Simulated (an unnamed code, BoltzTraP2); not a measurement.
# Band extrema and thermoelectric coefficients of PbSe, part 4 of 4

Aim: where do the bands of PbSe have their extrema, how heavy are electrons and holes, and what Seebeck coefficient follows?

unnamed code; DFT LDA, scalar-relativistic, plane waves, PAW.

So far. Step 9 (Effective masses): The refined gap is 0.552 eV, 259 meV under the value on the ground-state mesh, which misses an extremum. Spin–orbit coupling is left out, and with these heavy atoms it can move the edges and change the masses. Step 10 (Boltzmann transport at constant relaxation time): The thermal density-of-states mass of electrons, 0.16 mₑ, agrees with 0.16 mₑ from the curvature and the valley count.

### 11. BoltzTraP2

BoltzTraP2 reads the same dense bands, as an independent check.

This step: DFT LDA, scalar-relativistic, plane waves, PAW; rigid bands, constant relaxation time (BoltzTraP2 26.3.1).

The run is started by

```
btp2 -vv -n 2 interpolate -m 5 -e -0.1 -E 0.1 boltztrap.boltztrap
btp2 -vv -n 2 integrate interpolation.bt2 300:1000:300
```

Numbers of over 12 decimals in the logs are rounded to 6 here.

What it wrote:

```text
[... loader messages cut ...]
INFO    │ successfully loaded a VASP calculation
INFO    │ Fermi energy: 0.354928
INFO    │ Number of independent second-order linear response tensors: 3
INFO    │ Nvalence (before BANDANA) = 60.0
INFO    │ BANDANA output
INFO    │ 24 0.165209 0.295050 True
INFO    │ 25 0.166883 0.296989 True
INFO    │ 26 0.206188 0.305722 True
INFO    │ 27 0.206188 0.308160 True
INFO    │ 28 0.256825 0.340358 True
INFO    │ 29 0.261748 0.344178 True
INFO    │ 30 0.365678 0.495316 True
INFO    │ 31 0.378652 0.503842 True
INFO    │ 32 0.387285 0.555201 True
INFO    │ 33 0.418735 0.555201 True
INFO    │ 34 0.438757 0.566892 True
INFO    │ Nvalence (after BANDANA chops off low and high lying bands) = 12.0
INFO    │ there are 399 irreducible k points in the input
INFO    │ 1995 irreducible k points have been requested
INFO    │ 8 unique rotations
INFO    │ 15960 total k points in the sphere
INFO    │ 2248 irreducible k points have been generated
INFO    │ the interpolation took 0.21 s
INFO    │ about to save the results to <dir>
INFO    │ saving the results took 0.0744 s
INFO    │ successfully loaded a BT2 calculation
INFO    │ Fermi energy: 0.354928
INFO    │ sucessfully loaded interpolation.bt2
INFO    │ rebuilding the bands took 0.307 s
INFO    │ computing the DOS took 0.11 s
INFO    │ smoothing the DOS took 0.000373 s
INFO    │ Temperatures: [300. 600. 900.]
INFO    │ Fermi level from DFT: 0.354928
INFO    │ Refined Fermi level: 0.354765
INFO    │ Intrinsic chemical potential for each T: [0.35476463 0.35476463 0.35623086]
INFO    │ Chemical potentials: [0.19154288 0.19201736 0.19249184 0.19296632 0.19344081 0.19391529
INFO    │  ...
INFO    │ computing the FD moments took 0.119 s
INFO    │ trace output file: interpolation.trace
INFO    │ conductivity/seebeck output file: interpolation.condtens
INFO    │ Hall coefficient output file: interpolation.halltens
INFO    │ JSON output file: interpolation.btj
```

The job ended after 2.7 s (2 threads of AMD EPYC 9R45, shared host; peak memory 0.97 GiB).

Resolved: 1.6 or more steps of the interpolation mesh to the thermal or Fermi wavevector, and some 400 points in the thermal shell; interpolated between the rows of .condtens and .halltens to the stated doping. Transport, by row:

```
T (K)  doping (cm^-3, + holes)  mu - E_VBM (eV)  S x (uV/K)  S y (uV/K)  S z (uV/K)  sigma/tau x (1/(Ω m s))  sigma/tau y (1/(Ω m s))  sigma/tau z (1/(Ω m s))  kappa_e/tau x (W/(m K s))  kappa_e/tau y (W/(m K s))  kappa_e/tau z (W/(m K s))  R_H xyz, B along z (cm³/C)  resolved by the mesh
  300                 -1.00e21           0.8971       -31.8       -49.2         -41                  5.21e19                  2.17e20                  6.35e19                    3.63e14                    1.53e15                    4.42e14                    -0.00484                    no
  300                 -3.00e20           0.7853       -64.8        -104       -80.8                  2.41e19                  7.30e19                  2.59e19                    1.73e14                    4.77e14                    1.70e14                     -0.0142                    no
  300                 -1.00e20            0.719       -86.9      -163.6       -97.5                  1.28e19                  2.26e19                  1.09e19                    7.99e13                    1.59e14                    9.41e13                     -0.0389                    no
  300                 -3.00e19           0.6651      -160.8      -232.6      -117.1                  5.02e18                  5.90e18                  5.46e18                    2.88e13                    5.56e13                    3.80e13                       -0.14                    no
  300                 -1.00e19           0.6209      -208.1      -268.7      -191.6                  1.69e18                  1.80e18                  2.19e18                    1.65e13                    2.33e13                    1.16e13                      -0.507                    no
  300                 -1.00e18           0.5402      -258.1        -368      -433.4                  2.57e17                  1.69e17                  1.40e17                    2.59e12                    2.56e12                    6.12e11                       -6.72                    no
  300                  1.00e18           0.0538       483.8       449.9       507.2                  2.08e17                  1.96e16                  2.07e17                    1.82e12                    1.20e11                    8.84e11                         6.5                    no
  300                  1.00e19          -0.0103       311.9       258.7       303.4                  1.99e18                  1.89e17                  2.22e18                    1.55e13                    1.23e12                    9.50e12                       0.591                    no
  300                  3.00e19          -0.0482       242.2       181.4       199.5                  6.40e18                  5.32e17                  7.38e18                    3.41e13                    3.73e12                    3.26e13                       0.167                    no
  300                  1.00e20          -0.1051       120.6       121.6          95                  2.78e19                  1.63e18                  2.32e19                    1.09e14                    1.12e13                    1.41e14                      0.0475                    no
  300                  3.00e20          -0.1841        29.9        72.2        63.6                  5.79e19                  4.56e18                  5.12e19                    3.98e14                    3.23e13                    3.85e14                      0.0207                    no
  300                  1.00e21          -0.3019          68        70.1        46.1                  1.18e20                  1.25e19                  1.24e20                    8.40e14                    9.77e13                    9.77e14                     0.00336                    no
  600                 -1.00e21           0.8878       -69.7       -87.6       -80.7                  5.00e19                  2.12e20                  6.16e19                    6.56e14                    2.47e15                    7.95e14                    -0.00469                    no
  600                 -3.00e20           0.7585      -119.9        -167      -137.8                  2.17e19                  6.90e19                  2.34e19                    2.67e14                    7.83e14                    3.03e14                     -0.0145                    no
  600                 -1.00e20           0.6757      -177.5      -248.8      -187.9                  9.42e18                  2.26e19                  9.63e18                    1.11e14                    2.74e14                    1.36e14                     -0.0416                    no
  600                 -3.00e19           0.6002      -254.6      -341.7      -258.7                  3.31e18                  6.58e18                  3.44e18                    4.19e13                    9.02e13                    4.81e13                      -0.141                    no
  600                 -1.00e19           0.5377        -328      -428.4      -342.5                  1.20e18                  2.15e18                  1.22e18                    1.74e13                    3.27e13                    1.68e13                      -0.441                    no
  600                 -1.00e18           0.4158      -475.7      -617.7      -504.8                  1.34e17                  2.15e17                  1.28e17                    5.54e12                    3.85e12                    5.16e12                       -4.41                    no
  600                  1.00e18           0.1918       569.3       350.7       565.2                  2.11e17                  1.92e16                  2.03e17                    4.30e12                    3.88e12                    4.46e12                        4.07                    no
  600                  1.00e19           0.0713       385.2       389.5       380.7                  2.06e18                  1.60e17                  1.98e18                    2.03e13                    2.79e12                    2.27e13                       0.534                    no
  600                  3.00e19           0.0099       291.9       303.7       287.9                  6.19e18                  4.70e17                  5.90e18                    6.00e13                    7.20e12                    6.92e13                       0.176                    no
  600                  1.00e20          -0.0665       190.3       218.2       194.5                  2.01e19                  1.50e18                  1.85e19                    2.09e14                    2.29e13                    2.38e14                      0.0528                    no
  600                  3.00e20          -0.1537       115.5       157.7       134.9                  4.92e19                  4.17e18                  4.66e19                    6.72e14                    6.58e13                    6.71e14                      0.0179                    no
  600                  1.00e21          -0.2725        94.3       120.3        98.9                  1.08e20                  1.19e19                  1.16e20                    1.58e15                    1.76e14                    1.64e15                     0.00382                    no
  900                 -1.00e21            0.871      -105.6      -115.9      -117.6                  4.82e19                  2.01e20                  6.00e19                    9.74e14                    3.07e15                    1.21e15                    -0.00462                   yes
  900                 -3.00e20           0.7191      -168.7      -207.3      -185.7                  1.90e19                  6.49e19                  2.15e19                    3.44e14                    9.62e14                    4.13e14                     -0.0149                    no
  900                 -1.00e20            0.614      -239.9        -296      -255.5                  7.43e18                  2.18e19                  8.11e18                    1.39e14                    3.33e14                    1.66e14                     -0.0437                   yes
  900                 -3.00e19           0.5126      -318.9      -395.5      -335.6                  2.47e18                  6.55e18                  2.65e18                    7.32e13                    1.07e14                    8.12e13                      -0.144                   yes
  900                 -1.00e19           0.4279      -325.8      -482.1      -348.9                  9.53e17                  2.27e18                  1.01e18                    9.67e13                    4.56e13                    1.01e14                      -0.384                    no
  900                 -1.00e18           0.3252        80.9      -550.4        51.3                  5.22e17                  6.36e17                  5.28e17                    1.57e14                    4.24e13                    1.67e14                      -0.631                    no
  900                  1.00e18           0.2887       277.1      -524.1       258.3                  5.99e17                  4.21e17                  5.94e17                    1.39e14                    5.51e13                    1.50e14                      -0.442                    no
  900                  1.00e19            0.186       423.8       -31.1       427.2                  1.69e18                  2.45e17                  1.65e18                    7.40e13                    8.66e13                    7.99e13                       0.192                   yes
  900                  3.00e19           0.1017       358.1       299.7       364.6                  4.72e18                  4.42e17                  4.58e18                    9.63e13                    5.39e13                    1.01e14                       0.154                   yes
  900                  1.00e20           0.0013       263.2         294       272.3                  1.49e19                  1.32e18                  1.45e19                    2.69e14                    4.32e13                    2.76e14                      0.0513                   yes
  900                  3.00e20          -0.1012       185.9       227.3       197.8                  3.94e19                  3.74e18                  3.89e19                    7.65e14                    8.59e13                    7.43e14                      0.0165                    no
  900                  1.00e21          -0.2336       131.7       163.5       136.6                  9.77e19                  1.11e19                  1.03e20                    1.98e15                    2.22e14                    1.85e15                     0.00378                   yes
```

Where its mesh resolves the carriers it lies within 1 µV/K of the own sums, in the mean over directions.

### 12. Outcome

```
gap                                                      : 0.552 eV, direct
valence-band maximum                                     : Γ–Σ0 at 0.73
conduction-band minimum                                  : Γ–Σ0 at 0.74
electron masses (mₑ)                                     : 0.0756, 0.0958, 0.136
electron valleys                                         : 2
hole masses (mₑ)                                         : 0.0786, 0.114, 0.719
hole valleys                                             : 2
Seebeck coefficient at 300 K, p-type 1e19 cm⁻³ (x, y, z) : 277, 273, 274 µV/K
```

**Reading.** PbSe has a direct gap of 0.55 eV at this level, from Γ–Σ0 at 0.73 to Γ–Σ0 at 0.74, with conductivity masses of 0.097 mₑ (from the curvature) for electrons and 0.13 mₑ for holes. The conduction valley is anisotropic: its heaviest mass is 1.8 times its lightest. It turns non-parabolic quickly (1.3 per eV), so the mass rises with filling. A second conduction valley lies only 0.122 eV higher and fills at high doping or temperature. At 1e20 cm⁻³ and 300 K the power factor over τ is larger for electrons, by a factor of 1.6; equal relaxation times are assumed, which favours heavy bands. At low doping and high temperature, carriers excited across this gap cut the Seebeck coefficient and raise the Lorenz number. BoltzTraP2 and the finer own interpolation differ by 0 µV/K in the median over 7 shared points, 1 at most. Between 1e17 and 1e18 cm⁻³ the Seebeck coefficient of holes falls by 198 µV/K, the (k/e) ln 10 = 198 µV/K a decade of a non-degenerate gas. The Lorenz number goes from 1.85 there (1.86 for one parabolic band at constant τ) to 2.55 at 1e21 cm⁻³, near the degenerate limit of 2.44, in 1e-8 V²/K². Semilocal functionals usually give gaps that are too small, and light masses that are too light along with them. Spin–orbit coupling is left out, which can shift and split bands of the heavier elements. Principal masses come from a fit over all directions and scatter against single directions by up to about 15 % where the bands are not parabolic.

[Launcher and loader lines and one remark on files are left out of these logs.]

[Logs are printed without paths, hosts, clocks, repeated set-up lines and the standing remarks that a program may print on its own settings, such as how far it seeks lower states.]

[Hosts, paths, dates, database ids (printed as entryN), source tags and the programs' standing remarks are cut or masked in the printed files.]
